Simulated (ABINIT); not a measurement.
# BN (P6_3/mmc): G0W0 in ABINIT against the screening cutoff in the self-energy, part 2 of 2

Wanted: the cheapest screening cutoff in the self-energy that holds the gap of BN (P6_3/mmc).

ABINIT 10.8.3; PBE and many-body steps on it, plane waves. Known limits of the many-body steps: not at the basis limit; coarse k mesh.

So far. Step 2 (Screening, 3×3×2 mesh, 66 bands, screening to 176.9 eV): Local fields lower ε∞ by 7 %. On a Γ-centred mesh this coarse the value itself is usually too large, while a short band sum pulls it down. Step 5 (2.3 Ha): The gap on the mesh goes from 4.69 eV to 5.93 eV, a correction of +1.25 eV.

The database entry behind the starting cell differs from later determinations by our own check (about 0.3 % short, minor phase), so it need not match the best structure at ambient conditions.

## Step 6: 3.2 Ha

Level of this step: G0W0 on PBE, plane waves, norm-conserving pseudopotentials (ABINIT).

Input file run.abi:

```
acell 3*1.0 Angstrom
rprim 
  2.498240000029 -0.000000000007 0.000000000000
  -1.249120000009 2.163539304779 0.000000000000
  0.000000000000 0.000000000000 6.635700000000
ntypat 2
znucl 5 7
natom 4
typat 1 1 2 2
xred 
  0.333333333333 0.666666666667 0.250000000000
  0.666666666667 0.333333333333 0.750000000000
  0.333333333333 0.666666666667 0.750000000000
  0.666666666667 0.333333333333 0.250000000000
pp_dirpath "pseudos"
pseudos "B.upf, N.upf"
ecut 36
ngkpt 3 3 2
nshiftk 1
shiftk 0 0 0
kptopt 1
chksymbreak 0
istwfk *1
occopt 1
irdwfk 1
optdriver 4
nband 66
gwcalctyp 0
ecutsigx 36
symsigma 1
nkptgw 2
kptgw 
  0.3333333333 0.3333333333 0.5000000000
  0.0000000000 0.0000000000 0.0000000000
bdgw 
  7 10
  7 10
ecuteps 3.2
irdscr 1
ppmodel 1
indata_prefix "in"
outdata_prefix "out"
tmpdata_prefix "tmp"
```

Started as:

```bash
> OMP_NUM_THREADS=1 mpirun -n 4 abinit run.abi > log
```

The log of the run:

```text
.Version 10.8.3 of ABINIT. v10.8.2 released Aug 2026.

 Symmetries : space group P6_3/m m c (#194); Bravais hP (primitive hexag.)
[... echo of the input left out ...]
== DATASET  1 ==================================================================
-   mpi_nproc: 4, omp_nthreads: 1 (-1 if OMP is not activated)

--- !DatasetInfo
iteration_state: {dtset: 1, }
dimensions: {natom: 4, nkpt: 6, mband: 66, nsppol: 1, nspinor: 1, nspden: 1, mpw: 2505, }
cutoff_energies: {ecut:  36.0, pawecutdg:  -1.0, }
[...]
Band     E0 <VxcDFT>   SigX SigC(E0)      Z dSigC/dE  Sig(E)    E-E0       E
[...]
9   8.146  -8.633  -4.490  -3.442   0.866  -0.155  -8.026   0.607   8.753
       10  13.178 -13.714  -7.123  -4.158   0.828  -0.208 -11.699   2.015  15.193

== END DATASET(S) ==============================================================
================================================================================

 -outvars: echo values of variables after computation  --------
           etotal      0.0000000000E+00
            nband          66
             nkpt           6
          spgroup         194
 [... the other variables as echoed above ...]

 Calculation completed.
```

It took 2.3 s on 4 MPI ranks of Arm Neoverse V2, shared host; peak memory 0.11 GiB; 8.9 s of CPU time.

Numbers from this step:

- G0W0 gap on the points computed: 6.067 eV
- starting gap on the mesh: 4.686 eV
- k of the valence top: 0.3333, 0.3333, 0.5
- k of the conduction bottom: 0, 0, 0
- least direct G0W0 gap on the computed points: 6.274 eV

Against the run before, the gap moves by +0.133 eV.

## Step 7: 4.9 Ha

Edit run.abi of step 6 so:

```diff
@@ -37,3 +37,3 @@
   7 10
-ecuteps 3.2
+ecuteps 4.9
 irdscr 1
```

The log of the run:

```text
.Version 10.8.3 of ABINIT. v10.8.2 released Aug 2026.

 Symmetries : space group P6_3/m m c (#194); Bravais hP (primitive hexag.)
[... echo of the input left out ...]
== DATASET  1 ==================================================================
-   mpi_nproc: 4, omp_nthreads: 1 (-1 if OMP is not activated)

--- !DatasetInfo
iteration_state: {dtset: 1, }
dimensions: {natom: 4, nkpt: 6, mband: 66, nsppol: 1, nspinor: 1, nspden: 1, mpw: 2505, }
cutoff_energies: {ecut:  36.0, pawecutdg:  -1.0, }
[...]
Band     E0 <VxcDFT>   SigX SigC(E0)      Z dSigC/dE  Sig(E)    E-E0       E
[...]
9   8.146  -8.633  -4.490  -3.425   0.864  -0.158  -8.013   0.620   8.766
       10  13.178 -13.714  -7.123  -4.310   0.819  -0.221 -11.845   1.869  15.048

== END DATASET(S) ==============================================================
================================================================================

 -outvars: echo values of variables after computation  --------
           etotal      0.0000000000E+00
            nband          66
             nkpt           6
          spgroup         194
 [... the other variables as echoed above ...]

 Calculation completed.
```

Wall time 2.8 s (4 MPI ranks); peak memory 0.1 GiB; 11 s of CPU time.

Numbers from this step:

| Quantity | Value |
| --- | --- |
| G0W0 gap on the points computed | 6.099 eV |
| starting gap on the mesh | 4.686 eV |
| k of the valence top | 0.3333, 0.3333, 0.5 |
| k of the conduction bottom | 0, 0, 0 |
| least direct G0W0 gap on the computed points | 6.237 eV |

Against the run before, the gap moves by +0.032 eV.

## Step 8: 6.5 Ha

Edit run.abi of step 7 so:

```diff
@@ -37,3 +37,3 @@
   7 10
-ecuteps 4.9
+ecuteps 6.5
 irdscr 1
```

The log of the run:

```text
.Version 10.8.3 of ABINIT. v10.8.2 released Aug 2026.

 Symmetries : space group P6_3/m m c (#194); Bravais hP (primitive hexag.)
[... echo of the input left out ...]
== DATASET  1 ==================================================================
-   mpi_nproc: 4, omp_nthreads: 1 (-1 if OMP is not activated)

--- !DatasetInfo
iteration_state: {dtset: 1, }
dimensions: {natom: 4, nkpt: 6, mband: 66, nsppol: 1, nspinor: 1, nspden: 1, mpw: 2505, }
cutoff_energies: {ecut:  36.0, pawecutdg:  -1.0, }
[...]
Band     E0 <VxcDFT>   SigX SigC(E0)      Z dSigC/dE  Sig(E)    E-E0       E
[...]
9   8.146  -8.633  -4.490  -3.421   0.863  -0.159  -8.009   0.624   8.769
       10  13.178 -13.714  -7.123  -4.333   0.818  -0.223 -11.867   1.847  15.025

== END DATASET(S) ==============================================================
================================================================================

 -outvars: echo values of variables after computation  --------
           etotal      0.0000000000E+00
            nband          66
             nkpt           6
          spgroup         194
 [... the other variables as echoed above ...]

 Calculation completed.
```

The job ended after 3.3 s (4 MPI ranks; peak memory 0.4 GiB).

Numbers from this step:

```
G0W0 gap on the points computed              : 6.104 eV
starting gap on the mesh                     : 4.686 eV
k of the valence top                         : 0.3333, 0.3333, 0.5
k of the conduction bottom                   : 0, 0, 0
least direct G0W0 gap on the computed points : 6.235 eV
```

Against the run before, the gap moves by +0.005 eV.

## Step 9: The runs together

Times are wall times on 4 MPI ranks of Arm Neoverse V2, shared host, good to a factor of about two. A run's time includes the screening step that it read.

```
   run   mesh  bands  screening cutoff (eV)  DFT gap (eV)  gap on the mesh (eV)  direct (eV)  ε∞ used   time
0.7 Ha  3×3×2     66                     19         4.686                 6.584        7.327     4.72  5.5 s
1.3 Ha  3×3×2     66                   35.4         4.686                 6.252        6.972     4.72  5.5 s
2.3 Ha  3×3×2     66                   62.6         4.686                 5.934        6.321     4.72  5.7 s
3.2 Ha  3×3×2     66                   87.1         4.686                 6.067        6.274     4.72  5.8 s
4.9 Ha  3×3×2     66                  133.3         4.686                 6.099        6.237     4.72  6.2 s
6.5 Ha  3×3×2     66                  176.9         4.686                 6.104        6.235     4.72  6.8 s
```

## Step 10: Outcome

```yaml
0p7_ha: 6.584 eV
1p3_ha: 6.252 eV
2p3_ha: 5.934 eV
3p2_ha: 6.067 eV
4p9_ha: 6.099 eV
6p5_ha: 6.104 eV
known_limits: not at the basis limit; coarse k mesh
```

In words: The setting moved: screening cutoff in the self-energy. From 0.7 Ha to 6.5 Ha the gap moves by −0.48 eV, not steadily: it passes through 5.93 eV. It holds to 0.03 eV from 4.9 Ha on. Bands and screening cutoff are coupled, so a series along one setting does not show full convergence. Bands and cutoff are finite, so the gap is not at the basis limit. The miss can reach some tenths of an eV and take either sign; the mesh is an error of its own. In the G0W0 runs levels were corrected at 2 k points alone, so a gap called «on the mesh» is the least over those, and an edge elsewhere would be missed. The 3×3×2 mesh is coarse for this cell, which bears on the long-range parts of exchange and screening.

[Paths, hosts, dates, memory and timing lines, banners, echoed tables and standing remarks are left out of the program output.]

[Logs are printed without paths, hosts, clocks, repeated set-up lines and the standing remarks that a program may print on its own settings, such as how far it seeks lower states.]

[Runs of the session that timed out or met a known fault of the program may be left out.]

[Hosts, paths, dates, database ids (printed as entryN), source tags and the programs' standing remarks are cut or masked in the printed files.]

[G0W0 gaps are taken among the corrected bands and points alone; a level outside them can change the order at an edge.]

[Where the unnamed code stands beside ABINIT at settings called matched, ABINIT's density can come from a denser mesh and the files from another edition; pairs whose starting gaps differed by over 0.03 eV were left out, so agreement reads better than it is.]
